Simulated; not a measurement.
# The hydrogen interstitial H_i (bond centre, by O) in Al2O3 (R-3c) at charge 0

How does the lattice of Al2O3 (R-3c) respond to H_i (bond centre, by O) at charge 0, and which states lie at the filling edge? The model is a cell of 80 host atoms with 1 H put in.

Main program and level: unnamed code; plane-wave PAW DFT, PBEsol; relaxation and single points of a defect supercell.

**1. Starting point**

The cell holds 81 atoms: 32 Al, 48 O and 1 H. Cell: a = 10.280 Å, b = 10.280 Å, c = 10.280 Å, α = 55.3°, β = 55.3°, γ = 55.3°. It derives from Al2O3 (space group R-3c). Nearest the centre at fractional (0.526, 0.352, 0.449): H81 at 0.00 Å, Al2 at 0.93 Å, O49 at 0.93 Å, O18 at 2.13 Å, O47 at 2.19 Å, O26 at 2.24 Å, Al53 at 2.24 Å, O20 at 2.24 Å.

Screening for the image-charge correction: ε∞ = (3.30, 3.30, 3.26), ε0 = (9.72, 9.72, 11.81), computed on the host (DFPT, PBEsol).

The cell's shortest repeat is 9.5 Å.

The run is spin-polarised, with the moment locked to 1 μB.

**2. Geometry, PBEsol**

Each atom starts 0.05 Å or so off its site in a random direction. Forces are taken at one point at (¼, ¼, ¼). The electron count is odd, so at least one spin is unpaired; this run locks the moment at 1 μB.

q0_M1.relax/input.yaml reads:

```yaml
crystal:
  lattice:
    - [4.77386743, 2.75619364, 8.67653806]
    - [-4.77386743, 2.75619364, 8.67653806]
    - [0.0, -5.51238729, 8.67653806]
  atoms:
    - { symbol: Al, position: [0.32396044, 0.32396044, 0.32396044] }
    - { symbol: Al, position: [0.42603956, 0.42603956, 0.42603956] }
    - { symbol: Al, position: [0.07396044, 0.07396044, 0.07396044] }
    - { symbol: Al, position: [0.17603956, 0.17603956, 0.17603956] }
    - { symbol: O, position: [0.22207012, 0.02792988, 0.375] }
    - { symbol: O, position: [0.47207012, 0.125, 0.27792988] }
    - { symbol: O, position: [0.02792988, 0.375, 0.22207012] }
    - { symbol: O, position: [0.375, 0.22207012, 0.02792988] }
    - { symbol: O, position: [0.125, 0.27792988, 0.47207012] }
    - { symbol: O, position: [0.27792988, 0.47207012, 0.125] }
    - { symbol: Al, position: [0.32396044, 0.32396044, 0.82396044] }
    - { symbol: Al, position: [0.42603956, 0.42603956, 0.92603956] }
    - { symbol: Al, position: [0.07396044, 0.07396044, 0.57396044] }
    - { symbol: Al, position: [0.17603956, 0.17603956, 0.67603956] }
    - { symbol: O, position: [0.22207012, 0.02792988, 0.875] }
    - { symbol: O, position: [0.47207012, 0.125, 0.77792988] }
    - { symbol: O, position: [0.02792988, 0.375, 0.72207012] }
    - { symbol: O, position: [0.375, 0.22207012, 0.52792988] }
    - { symbol: O, position: [0.125, 0.27792988, 0.97207012] }
    - { symbol: O, position: [0.27792988, 0.47207012, 0.625] }
    - { symbol: Al, position: [0.32396044, 0.82396044, 0.32396044] }
    - { symbol: Al, position: [0.42603956, 0.92603956, 0.42603956] }
    - { symbol: Al, position: [0.07396044, 0.57396044, 0.07396044] }
    - { symbol: Al, position: [0.17603956, 0.67603956, 0.17603956] }
    - { symbol: O, position: [0.22207012, 0.52792988, 0.375] }
    - { symbol: O, position: [0.47207012, 0.625, 0.27792988] }
    - { symbol: O, position: [0.02792988, 0.875, 0.22207012] }
    - { symbol: O, position: [0.375, 0.72207012, 0.02792988] }
    - { symbol: O, position: [0.125, 0.77792988, 0.47207012] }
    - { symbol: O, position: [0.27792988, 0.97207012, 0.125] }
    - { symbol: Al, position: [0.32396044, 0.82396044, 0.82396044] }
    - { symbol: Al, position: [0.42603956, 0.92603956, 0.92603956] }
    - { symbol: Al, position: [0.07396044, 0.57396044, 0.57396044] }
    - { symbol: Al, position: [0.17603956, 0.67603956, 0.67603956] }
    - { symbol: O, position: [0.22207012, 0.52792988, 0.875] }
    - { symbol: O, position: [0.47207012, 0.625, 0.77792988] }
    - { symbol: O, position: [0.02792988, 0.875, 0.72207012] }
    - { symbol: O, position: [0.375, 0.72207012, 0.52792988] }
    - { symbol: O, position: [0.125, 0.77792988, 0.97207012] }
    - { symbol: O, position: [0.27792988, 0.97207012, 0.625] }
    - { symbol: Al, position: [0.82396044, 0.32396044, 0.32396044] }
    - { symbol: Al, position: [0.92603956, 0.42603956, 0.42603956] }
    - { symbol: Al, position: [0.57396044, 0.07396044, 0.07396044] }
    - { symbol: Al, position: [0.67603956, 0.17603956, 0.17603956] }
    - { symbol: O, position: [0.72207012, 0.02792988, 0.375] }
    - { symbol: O, position: [0.97207012, 0.125, 0.27792988] }
    - { symbol: O, position: [0.52792988, 0.375, 0.22207012] }
    - { symbol: O, position: [0.875, 0.22207012, 0.02792988] }
    - { symbol: O, position: [0.625, 0.27792988, 0.47207012] }
    - { symbol: O, position: [0.77792988, 0.47207012, 0.125] }
    - { symbol: Al, position: [0.82396044, 0.32396044, 0.82396044] }
    - { symbol: Al, position: [0.92603956, 0.42603956, 0.92603956] }
    - { symbol: Al, position: [0.57396044, 0.07396044, 0.57396044] }
    - { symbol: Al, position: [0.67603956, 0.17603956, 0.67603956] }
    - { symbol: O, position: [0.72207012, 0.02792988, 0.875] }
    - { symbol: O, position: [0.97207012, 0.125, 0.77792988] }
    - { symbol: O, position: [0.52792988, 0.375, 0.72207012] }
    - { symbol: O, position: [0.875, 0.22207012, 0.52792988] }
    - { symbol: O, position: [0.625, 0.27792988, 0.97207012] }
    - { symbol: O, position: [0.77792988, 0.47207012, 0.625] }
    - { symbol: Al, position: [0.82396044, 0.82396044, 0.32396044] }
    - { symbol: Al, position: [0.92603956, 0.92603956, 0.42603956] }
    - { symbol: Al, position: [0.57396044, 0.57396044, 0.07396044] }
    - { symbol: Al, position: [0.67603956, 0.67603956, 0.17603956] }
    - { symbol: O, position: [0.72207012, 0.52792988, 0.375] }
    - { symbol: O, position: [0.97207012, 0.625, 0.27792988] }
    - { symbol: O, position: [0.52792988, 0.875, 0.22207012] }
    - { symbol: O, position: [0.875, 0.72207012, 0.02792988] }
    - { symbol: O, position: [0.625, 0.77792988, 0.47207012] }
    - { symbol: O, position: [0.77792988, 0.97207012, 0.125] }
    - { symbol: Al, position: [0.82396044, 0.82396044, 0.82396044] }
    - { symbol: Al, position: [0.92603956, 0.92603956, 0.92603956] }
    - { symbol: Al, position: [0.57396044, 0.57396044, 0.57396044] }
    - { symbol: Al, position: [0.67603956, 0.67603956, 0.67603956] }
    - { symbol: O, position: [0.72207012, 0.52792988, 0.875] }
    - { symbol: O, position: [0.97207012, 0.625, 0.77792988] }
    - { symbol: O, position: [0.52792988, 0.875, 0.72207012] }
    - { symbol: O, position: [0.875, 0.72207012, 0.52792988] }
    - { symbol: O, position: [0.625, 0.77792988, 0.97207012] }
    - { symbol: O, position: [0.77792988, 0.97207012, 0.625] }
    - { symbol: H, position: [0.525524, 0.35206, 0.448988] }
  host:
    repeats: [2, 2, 2]
    atoms:
      - { symbol: Al, position: [0.64792089, 0.64792089, 0.64792089] }
      - { symbol: Al, position: [0.85207911, 0.85207911, 0.85207911] }
      # ... 8 more atoms of the perfect host
basis:
  ecutwfc: 420
  xc_grid: 2
hamiltonian:
  xc: pbesol
kpoints:
  mp_grid: { grid: [1, 1, 1], shift: [0.25, 0.25, 0.25] }
magnetization:
  spin_polarized: true
  initial_magnetization: 1
  spin_locking: { lock_magnetization: hard }
scf:
  occupations: { method: fixed }
  max_iter: 80
output:
  forces: true
  charged_corrections:
    epsilon: [3.3, 3.3, 3.26]
    static_epsilon: [9.72, 9.72, 11.81]
    defect_position: [0.525524, 0.35206, 0.448988]
relax:
  f_tol: 0.02
  max_steps: 80
  random_displacement: { amplitude: 0.05, seed: 3670 }
checkpoint:
  write: "../q0_M1.relax.run"
  compress: false
  write_wavefunctions: true
  write_every: 100000
```

The run is started by

```console
dft run input.yaml --threads 8 --pin off --max-ram 22609MiB --backend cpu --events-out ev --progress --plain --runs-dir out
```

Numbers of over 12 decimals in the logs are rounded to 6 here.

The log of the run:

```text
[... repeated set-up lines and file paths are left out, and long positions are rounded to six places ...]
Engine: dft, aarch64-unknown-linux-gnu
Pseudopotentials: kind: paw
Pseudopotential: Al, paw, valence charge 3, recommended cutoff 420 eV (normal), Al.paw
Pseudopotential: O, paw, valence charge 6, recommended cutoff 420 eV (normal), O.paw
Pseudopotential: H, paw, valence charge 1, recommended cutoff 420 eV (normal), H.paw
Functional definition: PBEsol
  exchange = pbesol_x
  correlation = pbesol_c
Crystal: 81 atoms, lattice volume = 684.980 Å³
Basis set: ecut = 420 eV, 13367 PW (Γ), exchange–correlation on 144×144×144 points (8 copies of the dense FFT grid, shifted against one another)
Bands: 274, of which v1, the nominal top of the filled ones, is band 193 counted from 1 (192 counted from 0)
Symmetry: 1 space group operations
k-points: 1
Non-local potential: Al, projectors of the file, l = 0: 2, l = 1: 2, l = 2: 1
Non-local potential: O, projectors of the file, l = 0: 2, l = 1: 2, l = 2: 1
Non-local potential: H, projectors of the file, l = 0: 2, l = 1: 1
PAW form: soft (Blöchl's): semilocal exchange-correlation on the pseudo side does not see the compensation charge
PAW frozen core: Al, regenerated for the run's functional, and the local potential with it (the file was generated under x = pbe(κ = 0.804, μ = 0.219515), c = pbe(β = 0.066725))
PAW frozen core: O, regenerated for the run's functional, and the local potential with it (the file was generated under x = pbe(κ = 0.804, μ = 0.219515), c = pbe(β = 0.066725))
PAW one-centre angular grid: Al, 110 points (default); XC on 64 Gauss nodes
PAW one-centre angular grid: O, 110 points (default); XC on 64 Gauss nodes
PAW one-centre angular grid: H, 110 points (default); XC on 64 Gauss nodes
Initial density: superposition of atomic densities (chi_scale 0.1, normalization cell, long waves kept (reshape's long-wave potential 0.06 eV rms))
Starting moments: Σ|m| = 1 μB on 81 of 81 sites
Initial wavefunctions: pseudopotential atomic-orbital guess
Functional: x = pbesol(κ = 0.804, μ = 0.123457), c = pbesol(β = 0.046)
SCF iter   1: F=—  HF=-43855.586301 eV  |F-HF|=—  |Δ(HF+E_count)|=         —  Δρ=5.88e-2 (↑5.85e-2 ↓5.88e-2)  dr2=9.08e1  dr2_m=1.13e-1  M=1.000 μB ∫|m|=1.001 μB  β_m=0.30  ethr=3.10e-3  ⟨swp⟩=5.0  Hψ=2076  notcnv=0  defer=158
preconditioner: auto → Resta (q_TF=auto, 2.478 Å⁻¹)  ε∞=3.3  [insulator: Δε(μ)=0.920 eV  Ē_g=18.315 eV  n_scr=174 (ndim 8)  ℏωp=27.8 eV  f_vac=0.000  ε∞_Penn≈3.3]
spin=Collinear: Resta preconditioning applied to the charge; magnetization (m = ρ↑ − ρ↓) channel mixes plain (no charge-response kernel on spin).
SCF iter   2: F=—  HF=-43834.672845 eV  |F-HF|=—  |Δ(HF+E_count)|=    2.09e1  Δρ=2.93e-2 (↑2.91e-2 ↓2.93e-2)  dr2=2.26e1  dr2_m=6.05e-2  M=1.000 μB ∫|m|=1.005 μB  β_m=0.43  ethr=3.10e-3  ⟨swp⟩=2.5  Hψ=926  notcnv=0  defer=158
SCF iter   3: F=—  HF=-43828.511245 eV  |F-HF|=—  |Δ(HF+E_count)|=    6.16e0  Δρ=1.29e-2 (↑1.26e-2 ↓1.29e-2)  dr2=2.16e0  dr2_m=2.47e-3  M=1.000 μB ∫|m|=1.025 μB  β_m=0.68  ethr=3.10e-3  ⟨swp⟩=2.5  Hψ=826  notcnv=0  defer=158
SCF iter   4: F=—  HF=-43828.120479 eV  |F-HF|=—  |Δ(HF+E_count)|=   3.91e-1  Δρ=3.88e-3 (↑3.88e-3 ↓1.55e-3)  dr2=2.06e-1  dr2_m=1.49e-2  M=1.000 μB ∫|m|=1.038 μB  β_m=0.57  ethr=5.60e-4  ⟨swp⟩=2.0  Hψ=631  notcnv=0  defer=159
SCF iter   5: F=—  HF=-43828.093488 eV  |F-HF|=—  |Δ(HF+E_count)|=   2.70e-2  Δρ=7.00e-4 (↑7.00e-4 ↓6.82e-4)  dr2=7.44e-3  dr2_m=2.75e-5  M=1.000 μB ∫|m|=1.034 μB  β_m=0.70  ethr=5.35e-5  ⟨swp⟩=3.5  Hψ=873  notcnv=0  defer=159
SCF iter   6: F=—  HF=-43828.097636 eV  |F-HF|=—  |Δ(HF+E_count)|=   4.15e-3  Δρ=3.15e-4 (↑3.15e-4 ↓2.54e-4)  dr2=1.53e-3  dr2_m=3.18e-5  M=1.000 μB ∫|m|=1.034 μB  β_m=0.84  ethr=1.93e-6  ⟨swp⟩=3.0  Hψ=1019  notcnv=0  defer=159
SCF iter   7: F=—  HF=-43828.098367 eV  |F-HF|=—  |Δ(HF+E_count)|=   7.31e-4  Δρ=1.12e-4 (↑1.12e-4 ↓1.02e-4)  dr2=2.33e-4  dr2_m=9.30e-7  M=1.000 μB ∫|m|=1.034 μB  β_m=0.77  ethr=3.97e-7  ⟨swp⟩=3.0  Hψ=788  notcnv=0  defer=159
SCF iter   8: F=—  HF=-43828.098360 eV  |F-HF|=—  |Δ(HF+E_count)|=   7.57e-6  Δρ=3.40e-5 (↑3.40e-5 ↓3.27e-5)  dr2=2.60e-5  dr2_m=1.46e-7  M=1.000 μB ∫|m|=1.034 μB  β_m=0.76  ethr=6.04e-8  ⟨swp⟩=2.5  Hψ=783  notcnv=0  defer=159
SCF iter   9: F=-43828.098360 eV  HF=-43828.098361 eV  |F-HF|=8.07e-7  |Δ(HF+E_count)|=   1.63e-6  Δρ=1.07e-5 (↑1.01e-5 ↓1.07e-5)  dr2=2.50e-6  dr2_m=9.09e-9  M=1.000 μB ∫|m|=1.034 μB  ethr=2.60e-9  ⟨swp⟩=4.5  Hψ=1613  notcnv=0
SCF 1 converged in 9 iterations: F = -43828.098360 eV  dr2 = 2.50e-6
  greatest PAW one-centre occupation: 0.897 electrons in one spin orbital (limit 2), on the O atom at site 48 (counted from 0), in its partial waves of l = 0
relax step   1: F+E_penalty+E_count = -43828.09836041 eV  Δ(F+E_penalty+E_count) = +0.000e0 eV  max|allowed force component| = 3.956e1 eV/Å  Δτ_max = 0.0000 Å  (9 SCF iters, dr2 threshold 1.00e-5 eV, accepted)
[... the SCF cycles and remarks between the steps are left out from here to the last step ...]
relax step   2: F+E_penalty+E_count = -43835.72262054 eV  Δ(F+E_penalty+E_count) = -7.624e0 eV  max|allowed force component| = 1.782e1 eV/Å  Δτ_max = 0.1097 Å  (6 SCF iters, dr2 threshold 1.00e-4 eV, accepted)
relax step   3: F+E_penalty+E_count = -43840.25247284 eV  Δ(F+E_penalty+E_count) = -4.530e0 eV  max|allowed force component| = 4.968e0 eV/Å  Δτ_max = 0.1850 Å  (6 SCF iters, dr2 threshold 1.00e-4 eV, accepted)
relax step   4: F+E_penalty+E_count = -43841.22541182 eV  Δ(F+E_penalty+E_count) = -9.729e-1 eV  max|allowed force component| = 1.030e0 eV/Å  Δτ_max = 0.1697 Å  (5 SCF iters, dr2 threshold 1.00e-4 eV, accepted)
relax step   5: F+E_penalty+E_count = -43841.45114700 eV  Δ(F+E_penalty+E_count) = -2.257e-1 eV  max|allowed force component| = 6.639e-1 eV/Å  Δτ_max = 0.2000 Å  (5 SCF iters, dr2 threshold 6.63e-5 eV, accepted)
relax step   6: F+E_penalty+E_count = -43841.58735095 eV  Δ(F+E_penalty+E_count) = -1.362e-1 eV  max|allowed force component| = 8.819e-1 eV/Å  Δτ_max = 0.2000 Å  (5 SCF iters, dr2 threshold 2.75e-5 eV, accepted)
relax step   7: F+E_penalty+E_count = -43841.76894414 eV  Δ(F+E_penalty+E_count) = -1.816e-1 eV  max|allowed force component| = 7.308e-1 eV/Å  Δτ_max = 0.1951 Å  (5 SCF iters, dr2 threshold 1.00e-4 eV, accepted)
relax step   8: F+E_penalty+E_count = -43841.95510656 eV  Δ(F+E_penalty+E_count) = -1.862e-1 eV  max|allowed force component| = 8.149e-1 eV/Å  Δτ_max = 0.1952 Å  (5 SCF iters, dr2 threshold 1.00e-4 eV, accepted)
relax step   9: F+E_penalty+E_count = -43842.10107047 eV  Δ(F+E_penalty+E_count) = -1.460e-1 eV  max|allowed force component| = 1.026e0 eV/Å  Δτ_max = 0.1956 Å  (5 SCF iters, dr2 threshold 1.00e-4 eV, accepted)
relax step  10: F+E_penalty+E_count = -43842.38134068 eV  Δ(F+E_penalty+E_count) = -2.803e-1 eV  max|allowed force component| = 8.284e-1 eV/Å  Δτ_max = 0.1968 Å  (5 SCF iters, dr2 threshold 1.00e-4 eV, accepted)
relax step  11: F+E_penalty+E_count = -43842.62357652 eV  Δ(F+E_penalty+E_count) = -2.422e-1 eV  max|allowed force component| = 2.921e-1 eV/Å  Δτ_max = 0.1951 Å  (5 SCF iters, dr2 threshold 1.00e-4 eV, accepted)
relax step  12: F+E_penalty+E_count = -43842.69891154 eV  Δ(F+E_penalty+E_count) = -7.534e-2 eV  max|allowed force component| = 2.116e-2 eV/Å  Δτ_max = 0.1838 Å  (6 SCF iters, dr2 threshold 1.06e-5 eV, accepted)
SCF iter   1: F=—  HF=-43842.698715 eV  |F-HF|=—  |Δ(HF+E_count)|=         —  Δρ=1.77e-4 (↑1.77e-4 ↓1.21e-4)  dr2=2.38e-4  dr2_m=8.55e-5  M=1.000 μB ∫|m|=1.058 μB  β_m=0.30  ethr=3.44e-7  ⟨swp⟩=4.5  Hψ=1072  notcnv=0  defer=159
SCF iter   2: F=—  HF=-43842.698760 eV  |F-HF|=—  |Δ(HF+E_count)|=   4.54e-5  Δρ=1.30e-4 (↑1.30e-4 ↓8.37e-5)  dr2=1.20e-4  dr2_m=4.53e-5  M=1.000 μB ∫|m|=1.058 μB  β_m=0.65  ethr=6.18e-8  ⟨swp⟩=2.0  Hψ=706  notcnv=0  defer=159
SCF iter   3: F=—  HF=-43842.698822 eV  |F-HF|=—  |Δ(HF+E_count)|=   6.15e-5  Δρ=1.62e-5 (↑1.62e-5 ↓1.60e-5)  dr2=4.13e-6  dr2_m=1.58e-7  M=1.000 μB ∫|m|=1.058 μB  β_m=0.61  ethr=3.12e-8  ⟨swp⟩=2.5  Hψ=724  notcnv=0  defer=155
SCF iter   4: F=—  HF=-43842.699314 eV  |F-HF|=—  |Δ(HF+E_count)|=   4.93e-4  Δρ=5.25e-6 (↑5.25e-6 ↓4.58e-6)  dr2=4.59e-7  dr2_m=1.20e-8  M=1.000 μB ∫|m|=1.058 μB  β_m=0.78  ethr=1.07e-9  ⟨swp⟩=2.0  Hψ=759  notcnv=0  defer=154
SCF iter   5: F=-43842.699314 eV  HF=-43842.699314 eV  |F-HF|=2.06e-8  |Δ(HF+E_count)|=   6.37e-8  Δρ=1.35e-6 (↑1.21e-6 ↓1.35e-6)  dr2=3.44e-8  dr2_m=4.34e-10  M=1.000 μB ∫|m|=1.058 μB  ethr=2.60e-11  ⟨swp⟩=3.5  Hψ=1327  notcnv=0
SCF 13 converged in 5 iterations: F = -43842.699314 eV  dr2 = 3.44e-8
relax step  13: F+E_penalty+E_count = -43842.69931439 eV  Δ(F+E_penalty+E_count) = -4.028e-4 eV  max|allowed force component| = 1.384e-2 eV/Å  Δτ_max = 0.0077 Å  (5 SCF iters, accepted)
NSCF: frozen V_eff on 1 k-points
the band table was solved once a step of the walk had ended and its energy, with any forces and stress, was formed, with the checks that follow a solve (2802 applications of the Hamiltonian). They found nothing against the state; [...]
SCF converged after 5 iterations
Magnetization: 1.0000 μB (193.0000 up, 192.0000 down)
Absolute magnetization: 1.0587 μB (∫|ρ↑−ρ↓|, with the PAW one-centre terms)
Spin contamination: 0.0017 ħ² per cell (⟨S²⟩ above its minimum at these occupations)
Per-site moments (μB) at R_I (Å): [(4.412747214982058e-6, 0.767666), (0.00237849, 0.778977), (7.485103291514216e-5, 0.767435), [... 78 left out ...]
Free energy (F): -43842.699314 eV
Harris-Foulkes:  -43842.699314 eV  (|F-HF|=2.06e-8)
Internal energy: -43842.699314 eV  (E = F + TS)
E sigma→0 (E₀):  -43842.699314 eV
Fermi energy:    10.197457 (↑ 10.197457, ↓ 7.528328) eV
--- Per-component energies (eV) ---
  E_band       = 481.942496
  E_kinetic    = 9444.615381
  E_local      = -15793.293527  (includes V_loc(G=0)·N_el)
  E_nonlocal   = 2613.824409
  E_hartree    = 5818.207852
  E_xc         = -4856.741515
  E_vxc        = -5554.058277  (∫ρ·V_xc dr)
  E_paw        = -21895.328827  (= ΣΔE_a)
  E_vpaw       = -1865.681593  (= ΣTr[D̂ρ^β])
  E_aug_tail   = 0.120180  (compensation charges beyond the density's cutoff)
  E_ewald      = -19176.409537
  E_core_change = 2.306268  (= ΣΔE_core)
  E_smearing   = -0.000000  (= −TS)
  E_closure    = 0.000000  (closes the sum)
  Σ components = -43842.699314   (vs F -43842.699314, Δ=0.00e0)
--- Forces (eV/Å), atoms counted from 1 ---
  atom   1  Al    -0.00058046    -0.00009514     0.00039260
  atom   2  Al    -0.00124723    -0.00043791    -0.01383728
  [... 15 atoms left out ...]
  atom  18  O      0.00099414     0.00046275    -0.00042618
  [... 1 atom left out ...]
  atom  20  O     -0.00127107    -0.00237383    -0.00142607
  [... 5 atoms left out ...]
  atom  26  O      0.00120905     0.00353933    -0.00156672
  [... 14 atoms left out ...]
  atom  41  Al     0.00169818     0.00080563    -0.00017389
  [... 5 atoms left out ...]
  atom  47  O      0.00037339     0.00053198     0.00020435
  [... 1 atom left out ...]
  atom  49  O      0.00153970    -0.00045430     0.00113030
  [... 3 atoms left out ...]
  atom  53  Al    -0.00019011     0.00020844    -0.00005686
  atom  54  Al     0.00123914    -0.00141035     0.00021093
  [... 26 atoms left out ...]
  atom  81  H     -0.00044456     0.00050330    -0.00108470
  max |Σ_I F_I| component: 4.58e-5 eV/Å
--- Band table (eV) ---
  k-point 0 ↑: bands = ["-11.5094", "-10.9864", "-10.5216", "-10.5215", [... 266 left out ...] "20.6290", "20.6291", "20.7174", "20.7175"]
  k-point 0 ↓: bands = ["-11.4972", "-10.9746", "-10.5092", "-10.5091", [... 266 left out ...] "20.6364", "20.6563", "20.7244", "20.7245"]
--- Relaxed structure (13 steps of the walk, 13 accepted, 0 SCFs on fresh bases) ---
  F+E_penalty+E_count = -43842.69931439 eV   max|allowed force component| = 1.384e-2 eV/Å
  atoms:
    - { symbol: Al, position: [0.324900, 0.322364, 0.322822] }
    - { symbol: Al, position: [0.426924, 0.424380, 0.424838] }
    [... 15 atoms left out ...]
    - { symbol: O, position: [0.375983, 0.220343, 0.526666] }
    [... 1 atom left out ...]
    - { symbol: O, position: [0.273414, 0.468255, 0.627917] }
    [... 5 atoms left out ...]
    - { symbol: O, position: [0.470775, 0.627469, 0.271341] }
    [... 14 atoms left out ...]
    - { symbol: Al, position: [0.826576, 0.321792, 0.321605] }
    [... 5 atoms left out ...]
    - { symbol: O, position: [0.528734, 0.373461, 0.220791] }
    [... 1 atom left out ...]
    - { symbol: O, position: [0.630018, 0.270847, 0.468691] }
    [... 3 atoms left out ...]
    - { symbol: Al, position: [0.575123, 0.071151, 0.572401] }
    - { symbol: Al, position: [0.677862, 0.172431, 0.675130] }
    [... 26 atoms left out ...]
    - { symbol: H, position: [0.500811, 0.498168, 0.498745] }
```

Elapsed: 2.2 min, on 8 threads of Arm Neoverse V2, shared host; peak memory 2.3 GiB.

Relaxation path:

```tsv
step	energy less that of the first step (eV)	largest force component (eV/Å)
1	0.0000	39.5611
2	-7.6243	17.8190
3	-12.1541	4.9684
4	-13.1271	1.0296
5	-13.3528	0.6639
6	-13.4890	0.8819
7	-13.6706	0.7308
8	-13.8567	0.8149
9	-14.0027	1.0255
10	-14.2830	0.8284
11	-14.5252	0.2921
12	-14.6006	0.0212
13	-14.6010	0.0138
```

The atoms that moved most (Å, from the sites as typed, ahead of the random displacement, the mean shift of all atoms taken out):

```tsv
atom	dx	dy	dz	length
H81	-0.817	0.055	1.486	1.697
O49	0.056	0.008	-0.046	0.073
O20	-0.005	-0.044	-0.046	0.064
O26	-0.020	0.034	-0.046	0.060
O57	0.040	-0.036	0.009	0.055
O65	0.026	0.043	0.009	0.051
O38	-0.035	-0.009	0.008	0.037
Al54	0.024	-0.005	-0.022	0.033
```

The largest force component ends at 0.0138 eV/Å, within the tolerance of 0.02 eV/Å. The energy fell by 14.60 eV, counted from the randomly displaced start.

Neighbours of H81 at the end:

```tsv
atom	distance (Å)
Al73	1.922
Al2	1.923
O57	2.035
O49	2.036
O65	2.036
O20	2.036
O38	2.036
O26	2.036
```

(Continued in part 2 of 2.)

[Logs are printed without paths, hosts, clocks, repeated set-up lines and the standing remarks that a program may print on its own settings, such as how far it seeks lower states.]

[Hosts, paths, dates, database ids (printed as entryN), source tags and the programs' standing remarks are cut or masked in the printed files.]

[A defect's name tells the site on which it was built; relaxed atoms can leave that site.]

[For some hosts the program warned that the k-mesh of the response run may be too coarse for force constants and the static dielectric constant; such warnings are not shown here.]
